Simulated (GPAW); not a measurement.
An input for GPAW 26.7.0 (CaO (Fm-3m)):

```python
import json
import numpy as np
from gpaw.mpi import world
from gpaw.response.g0w0 import G0W0

gw = G0W0('full.gpw',
    filename='gw',
    kpts=[0, 12],
    bands=(6, 10),
    ecut=105,
    nbands=67,
    integrate_gamma='WS',
    ppa=True,
    xc='rALDA',
    fxc_mode='GWG')
gw.calculate()
res = {mode: {k: v for k, v in r.items() if k != 'sigma_eskwn'}
       for mode, r in gw.all_results.items()}

if world.rank == 0:
    with open('result.json', 'w') as f:
        json.dump(res, f, default=lambda x: x.tolist())
```

```sh
mpirun -n 8 gpaw python run.py
```

The stored states that it reads are on a 6×6×6 mesh. The structure is cubic, space group Fm-3m (No. 225). Conventional cell: a = 4.807 Å, b = 4.807 Å, c = 4.807 Å, α = 90.00°, β = 90.00°, γ = 90.00°. Ca has 6 O at 2.40 Å nearest. Nearest to O lie 6 Ca at 2.40 Å. Farther neighbours and most contacts between anions are not listed.

Estimate wall time and host memory on 8 MPI ranks of AMD EPYC 9R45, shared host.

It took 19 s; on shared hardware allow 9.6 s to 38 s. Peak host memory was 2.8 GiB.

The screening grows as filled bands × empty bands × pairs of k points, times the square of the screening basis for the matrix.

[Paths, hosts, dates, memory and timing lines, banners, echoed tables and standing remarks are left out of the program output.]

[Logs are printed without paths, hosts, clocks, repeated set-up lines and the standing remarks that a program may print on its own settings, such as how far it seeks lower states.]

[Runs of the session that timed out or met a known fault of the program may be left out.]

[Hosts, paths, dates, database ids (printed as entryN), source tags and the programs' standing remarks are cut or masked in the printed files.]
